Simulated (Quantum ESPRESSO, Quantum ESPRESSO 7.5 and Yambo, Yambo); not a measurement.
# Quasiparticle gap of ZrS2 (P-3m1) in Yambo

How does a plane-wave GW calculation on ZrS2 (P-3m1) run from the first input to the gap?

Program: Quantum ESPRESSO 7.5 and Yambo 5.3.0. Level of theory: PBE and many-body steps on it, plane waves. Results are calculated unless marked as measured.

**What was measured.**

- Gap 1.68 eV: fundamental indirect gap, quoted from earlier experiment; bulk crystal (quoted in “Stress-Tuned Optical Transitions in Layered 1T-MX2 (M= Hf, Zr, Sn; X= S, Se) Crystals”, 2022, arxiv:2210.12074).

This is a report of a sequence of runs, with most program output left out.

## 1. Starting point

It takes space group P-3m1 (No. 164, trigonal). The conventional cell has a = 3.691 Å, b = 3.691 Å, c = 6.041 Å, α = 90.00°, β = 90.00°, γ = 120.00°. Zr has 6 S at 2.57 Å nearest. S has 3 Zr at 2.57 Å nearest. Farther neighbours and most contacts between anions are not listed.

The cell and positions are those that the Materials Project relaxed with its own functionals (PBE, PBE+U or r2SCAN), kept fixed.

## 2. Ground state

This step: Quantum ESPRESSO 7.5; DFT, PBE, plane waves, norm-conserving pseudopotentials.

The ground-state density comes first.

pw.in reads:

```
&control
  calculation = 'scf'
  prefix = 'x'
  outdir = 'o'
  pseudo_dir = 'pseudo'
/
&system
  ibrav = 0
  nat = 3
  ntyp = 2
  ecutwfc = 58.0
  nbnd = 17
  force_symmorphic = .true.
/
&electrons
  conv_thr = 1e-10
  electron_maxstep = 80
  mixing_beta = 0.5
/
ATOMIC_SPECIES
  Zr 91.224 Zr.upf
  S 32.06 S.upf
CELL_PARAMETERS angstrom
  3.6913825498 0.0000000000 0.0000000000
  -1.8456912749 3.1968310632 0.0000000000
  0.0000000000 0.0000000000 6.0410770100
ATOMIC_POSITIONS crystal
  Zr 0.0000000000 0.0000000000 0.0000000000
  S 0.6666666667 0.3333333333 0.7620900300
  S 0.3333333333 0.6666666667 0.2379099700
K_POINTS automatic
  6 6 4 0 0 0
```

Command:

```
$ OMP_NUM_THREADS=1 mpirun -n 4 pw.x -nk 4 -in pw.in > pw.out
```

The job ended after 9.2 s (4 MPI ranks of Arm Neoverse V1, shared host; peak memory 0.27 GiB; 36 s of CPU time).

This step gave:

| Item | Value |
| --- | --- |
| total energy | -1982.7689 eV |
| gap | 1.069 eV |
| k of the valence top | 0, 0, 0 |
| k of the conduction bottom | 0, -0.5, -0.5 |
| least direct gap | 1.628 eV |

The gap is indirect, with the least direct gap 0.56 eV higher.

## 3. Bands along the symmetry lines

The cheap functional maps the bands first; the places of the edges decide which points the dearer methods must see.

pw.in reads:

```
&control
  calculation = 'bands'
  prefix = 'x'
  outdir = 'o'
  pseudo_dir = 'pseudo'
/
&system
  ibrav = 0
  nat = 3
  ntyp = 2
  ecutwfc = 58.0
  nbnd = 18
  force_symmorphic = .true.
/
&electrons
  conv_thr = 1e-9
  electron_maxstep = 80
  diago_full_acc = .true.
  diago_thr_init = 5e-6
/
ATOMIC_SPECIES
  Zr 91.224 Zr.upf
  S 32.06 S.upf
CELL_PARAMETERS angstrom
  3.6913825498 0.0000000000 0.0000000000
  -1.8456912749 3.1968310632 0.0000000000
  0.0000000000 0.0000000000 6.0410770100
ATOMIC_POSITIONS crystal
  Zr 0.0000000000 0.0000000000 0.0000000000
  S 0.6666666667 0.3333333333 0.7620900300
  S 0.3333333333 0.6666666667 0.2379099700
K_POINTS crystal
  75
  0.00000000 0.00000000 0.00000000 1
  0.06250000 0.00000000 0.00000000 1
  0.12500000 0.00000000 0.00000000 1
  0.18750000 0.00000000 0.00000000 1
  0.25000000 0.00000000 0.00000000 1
  0.31250000 0.00000000 0.00000000 1
  0.37500000 0.00000000 0.00000000 1
  0.43750000 0.00000000 0.00000000 1
  0.50000000 0.00000000 0.00000000 1
  0.47916667 0.04166667 0.00000000 1
  0.45833333 0.08333333 0.00000000 1
  0.43750000 0.12500000 0.00000000 1
  0.41666666 0.16666666 0.00000000 1
  0.39583333 0.20833333 0.00000000 1
  0.37500000 0.25000000 0.00000000 1
  0.35416666 0.29166666 0.00000000 1
  0.33333333 0.33333333 0.00000000 1
  0.29166666 0.29166666 0.00000000 1
  0.25000000 0.25000000 0.00000000 1
  0.20833333 0.20833333 0.00000000 1
  0.16666666 0.16666666 0.00000000 1
  0.12500000 0.12500000 0.00000000 1
  0.08333333 0.08333333 0.00000000 1
  0.04166667 0.04166667 0.00000000 1
  0.00000000 0.00000000 0.00000000 1
  0.00000000 0.00000000 0.06250000 1
  0.00000000 0.00000000 0.12500000 1
  0.00000000 0.00000000 0.18750000 1
  0.00000000 0.00000000 0.25000000 1
  0.00000000 0.00000000 0.31250000 1
  0.00000000 0.00000000 0.37500000 1
  0.00000000 0.00000000 0.43750000 1
  0.00000000 0.00000000 0.50000000 1
  0.06250000 0.00000000 0.50000000 1
  0.12500000 0.00000000 0.50000000 1
  0.18750000 0.00000000 0.50000000 1
  0.25000000 0.00000000 0.50000000 1
  0.31250000 0.00000000 0.50000000 1
  0.37500000 0.00000000 0.50000000 1
  0.43750000 0.00000000 0.50000000 1
  0.50000000 0.00000000 0.50000000 1
  0.47916667 0.04166667 0.50000000 1
  0.45833333 0.08333333 0.50000000 1
  0.43750000 0.12500000 0.50000000 1
  0.41666666 0.16666666 0.50000000 1
  0.39583333 0.20833333 0.50000000 1
  0.37500000 0.25000000 0.50000000 1
  0.35416666 0.29166666 0.50000000 1
  0.33333333 0.33333333 0.50000000 1
  0.29166666 0.29166666 0.50000000 1
  0.25000000 0.25000000 0.50000000 1
  0.20833333 0.20833333 0.50000000 1
  0.16666666 0.16666666 0.50000000 1
  0.12500000 0.12500000 0.50000000 1
  0.08333333 0.08333333 0.50000000 1
  0.04166667 0.04166667 0.50000000 1
  0.00000000 0.00000000 0.50000000 1
  0.50000000 0.00000000 0.50000000 1
  0.50000000 0.00000000 0.43750000 1
  0.50000000 0.00000000 0.37500000 1
  0.50000000 0.00000000 0.31250000 1
  0.50000000 0.00000000 0.25000000 1
  0.50000000 0.00000000 0.18750000 1
  0.50000000 0.00000000 0.12500000 1
  0.50000000 0.00000000 0.06250000 1
  0.50000000 -0.00000000 0.00000000 1
  0.33333333 0.33333333 0.50000000 1
  0.33333333 0.33333333 0.43750000 1
  0.33333333 0.33333333 0.37500000 1
  0.33333333 0.33333333 0.31250000 1
  0.33333333 0.33333333 0.25000000 1
  0.33333333 0.33333333 0.18750000 1
  0.33333333 0.33333333 0.12500000 1
  0.33333333 0.33333333 0.06250000 1
  0.33333333 0.33333333 0.00000000 1
```

It took 8.6 s on 4 MPI ranks; peak memory 0.23 GiB.

Numbers from this step:

```
gap                        : 1.023 eV
k of the valence top       : 0.125, 0, 0
k of the conduction bottom : 0.5, 0, 0.5
least direct gap           : 1.628 eV
```

The gap is 1.023 eV, −0.046 eV from the run before at this level.

Electronic bands along the path, in eV, zero at the top of the highest filled band:

```
    point  band 9  band 10  band 11  band 12  band 13  band 14  band 15  band 16
        Γ   -2.77    -0.09    -0.09    -0.05     1.58     1.58     2.42     5.00
  halfway   -2.49    -2.42    -0.98    -0.36     1.49     2.70     3.02     4.84
        M   -2.45    -2.35    -1.65    -1.17     1.19     3.23     3.49     5.67
  halfway   -2.28    -2.11    -2.02    -1.46     1.86     3.17     3.26     5.02
        K   -3.26    -1.98    -1.98    -1.42     2.19     3.18     3.18     4.99
  halfway   -2.88    -2.19    -1.59    -0.46     1.93     2.45     3.32     4.43
        Γ   -2.77    -0.09    -0.09    -0.05     1.58     1.58     2.42     5.00
  halfway   -2.76    -0.77    -0.14    -0.14     1.57     1.57     2.63     5.13
        A   -2.75    -1.57    -0.18    -0.18     1.56     1.56     2.74     5.28
  halfway   -2.51    -2.06    -0.97    -0.66     1.41     2.74     3.30     4.44
        L   -2.56    -2.20    -0.97    -0.79     1.02     3.23     3.49     5.29
  halfway   -2.30    -2.24    -1.72    -1.08     1.65     3.18     3.21     4.97
        H   -3.04    -1.85    -1.75    -1.75     2.29     2.93     2.93     5.50
  halfway   -2.48    -1.84    -1.63    -0.64     2.09     2.18     3.47     4.65
        A   -2.75    -1.57    -0.18    -0.18     1.56     1.56     2.74     5.28
jump to L   -2.56    -2.20    -0.97    -0.79     1.02     3.23     3.49     5.29
  halfway   -2.51    -2.23    -1.20    -1.07     1.12     3.23     3.49     5.47
        M   -2.45    -2.35    -1.65    -1.17     1.19     3.23     3.49     5.67
jump to H   -3.04    -1.85    -1.75    -1.75     2.29     2.93     2.93     5.50
  halfway   -3.19    -1.86    -1.86    -1.62     2.24     3.05     3.05     5.24
        K   -3.26    -1.98    -1.98    -1.42     2.19     3.18     3.18     4.99
```

## 4. Empty states on the mesh, 6×6×4 mesh, 87 bands

The sums over transitions need many empty states on a uniform mesh; this step solves for them.

pw.in reads:

```
&control
  calculation = 'nscf'
  prefix = 'x'
  outdir = 'o'
  pseudo_dir = 'pseudo'
/
&system
  ibrav = 0
  nat = 3
  ntyp = 2
  ecutwfc = 58.0
  nbnd = 87
  force_symmorphic = .true.
/
&electrons
  conv_thr = 1e-9
  electron_maxstep = 80
  diago_full_acc = .true.
  diago_thr_init = 5e-6
/
ATOMIC_SPECIES
  Zr 91.224 Zr.upf
  S 32.06 S.upf
CELL_PARAMETERS angstrom
  3.6913825498 0.0000000000 0.0000000000
  -1.8456912749 3.1968310632 0.0000000000
  0.0000000000 0.0000000000 6.0410770100
ATOMIC_POSITIONS crystal
  Zr 0.0000000000 0.0000000000 0.0000000000
  S 0.6666666667 0.3333333333 0.7620900300
  S 0.3333333333 0.6666666667 0.2379099700
K_POINTS automatic
  6 6 4 0 0 0
```

Run time: 18 s. Hardware: 4 MPI ranks; peak memory 0.31 GiB; 70 s of CPU time.

This step gave:

```
gap                                                           : 1.069 eV
k of the valence top                                          : 0, 0, 0
k of the conduction bottom                                    : 0, -0.5, -0.5
least direct gap                                              : 1.628 eV
k points computed                                             : 24
lowest point of the top converged band, above the valence top : 50.8490 eV
```

On this mesh the gap is 1.069 eV.

## 5. Conversion and set-up

This step: Yambo 5.3.0; conversion and set-up on PBE, plane waves, norm-conserving pseudopotentials.

The states are converted to the many-body program's format and the q mesh is built.

Command:

```
$ (cd o/x.save; p2y > p2y.log; mv SAVE ../..); yambo > setup.log
```

## 6. Screening and self-energy, 6×6×4 mesh, 87 bands, screening to 95.2 eV

G0W0 replaces the xc potential by the self-energy, built once from these orbitals. Only a window of levels is corrected, while the sums run over the empty bands that the input names.

This step: G0W0 on PBE, plane waves, norm-conserving pseudopotentials.

gw1.in reads:

```
HF_and_locXC
gw0
dyson
ppa
em1d
rim_cut
RandQpts= 1000000
RandGvec= 1 RL
EXXRLvcs= 58 Ry
VXCRLvcs= 232 Ry
Chimod= "HARTREE"
% BndsRnXp
 1 | 87 |
%
NGsBlkXp= 7 Ry
% LongDrXp
 1 | 1 | 1 |
%
% GbndRnge
 1 | 87 |
%
DysSolver= "n"
ExtendOut
PPAPntXp= 27.21138 eV
% QPkrange
 1 | 24 | 7 | 15 |
%
```

Command:

```
$ OMP_NUM_THREADS=1 mpirun -n 4 yambo -F gw1.in -J gw1 -C gw1 > gw1.log
```

This step gave:

```yaml
g0w0_gap_on_the_mesh: 2.086 eV
starting_gap_on_the_mesh: 1.069 eV
k_of_the_valence_top: 0, 0.1667, 0
k_of_the_conduction_bottom: 0, -0.5, -0.5
least_direct_g0w0_gap_on_the_computed_points: 2.811 eV
z_at_the_valence_top: 0.7747
z_at_the_conduction_bottom: 0.7910
```

The gap on the mesh goes from 1.07 eV to 2.09 eV, a correction of +1.02 eV.

Limits: finite bands, cutoff and mesh; no spin-orbit coupling. v1 is the top filled band, c1 the lowest empty one. Levels before and after the correction, in eV, zero at the valence-band top of each column:

```
           conduction bottom  valence top
Kohn-Sham               1.07         0.00
     G0W0               2.09         0.00
```

```
                      level  energy (eV)
Kohn-Sham    (0 0.167 0) v4       -2.570
Kohn-Sham    (0 0.167 0) v3       -1.445
Kohn-Sham    (0 0.167 0) v2       -0.623
Kohn-Sham    (0 0.167 0) v1        0.000
Kohn-Sham    (0 0.167 0) c1        1.686
Kohn-Sham    (0 0.167 0) c2        2.330
Kohn-Sham    (0 0.167 0) c3        2.764
Kohn-Sham  (0 -0.5 -0.5) v4       -2.512
Kohn-Sham  (0 -0.5 -0.5) v3       -2.157
Kohn-Sham  (0 -0.5 -0.5) v2       -0.928
Kohn-Sham  (0 -0.5 -0.5) v1       -0.748
Kohn-Sham  (0 -0.5 -0.5) c1        1.069
Kohn-Sham  (0 -0.5 -0.5) c2        3.272
Kohn-Sham  (0 -0.5 -0.5) c3        3.539
     G0W0    (0 0.167 0) v4       -2.548
     G0W0    (0 0.167 0) v3       -1.497
     G0W0    (0 0.167 0) v2       -0.599
     G0W0    (0 0.167 0) v1        0.000
     G0W0    (0 0.167 0) c1        2.811
     G0W0    (0 0.167 0) c2        3.526
     G0W0    (0 0.167 0) c3        3.941
     G0W0  (0 -0.5 -0.5) v4       -2.523
     G0W0  (0 -0.5 -0.5) v3       -2.185
     G0W0  (0 -0.5 -0.5) v2       -1.021
     G0W0  (0 -0.5 -0.5) v1       -0.818
     G0W0  (0 -0.5 -0.5) c1        2.086
     G0W0  (0 -0.5 -0.5) c2        4.703
     G0W0  (0 -0.5 -0.5) c3        4.947
```

## 7. Where the time went

Times are wall times on the hardware named with each run, good to a factor of about two.

| step | time | memory (GiB) |
| --- | --- | --- |
| ground state | 9.2 s | 0.27 |
| bands along the symmetry lines | 8.6 s | 0.23 |
| empty states on the mesh | 18 s | 0.31 |

## 8. What came out

```
PBE gap                              : 1.02 eV, indirect
G0W0 gap on the mesh                 : 2.09 eV
G0W0 gap over the zone (rigid shift) : 2.04 eV
GW settings                          : 6×6×4 mesh, 87 bands, screening to 95.2 eV, Godby-Needs plasmon pole
known limits                         : not at the basis limit; no spin-orbit coupling
```

G0W0 moves the gap on the mesh from 1.07 eV to 2.09 eV (+1.02 eV), with Z of 0.77 and 0.79 at the edges. The mesh misses the band edges by 0.05 eV in all; a rigid shift gives 2.04 eV for the zone. The dearest step here is «screening and self-energy». Against experiment, by G0W0@PBE: the gap of 2.04 eV lies +0.36 eV from the measured 1.68 eV (indirect, quoted 2022). The calculation has static nuclei and no excitons; a measured gap holds zero-point and thermal motion, which mostly lowers it. Bands and cutoff are finite, so the gap is not at the basis limit. The miss can reach some tenths of an eV and take either sign; the mesh is an error of its own. The many-body steps are scalar-relativistic: spin-orbit coupling is not in them.

[Paths, hosts, dates, memory and timing lines, banners, echoed tables and standing remarks are left out of the program output.]

[Logs are printed without paths, hosts, clocks, repeated set-up lines and the standing remarks that a program may print on its own settings, such as how far it seeks lower states.]

[Runs of the session that timed out or met a known fault of the program may be left out.]

[Hosts, paths, dates, database ids (printed as entryN), source tags and the programs' standing remarks are cut or masked in the printed files.]
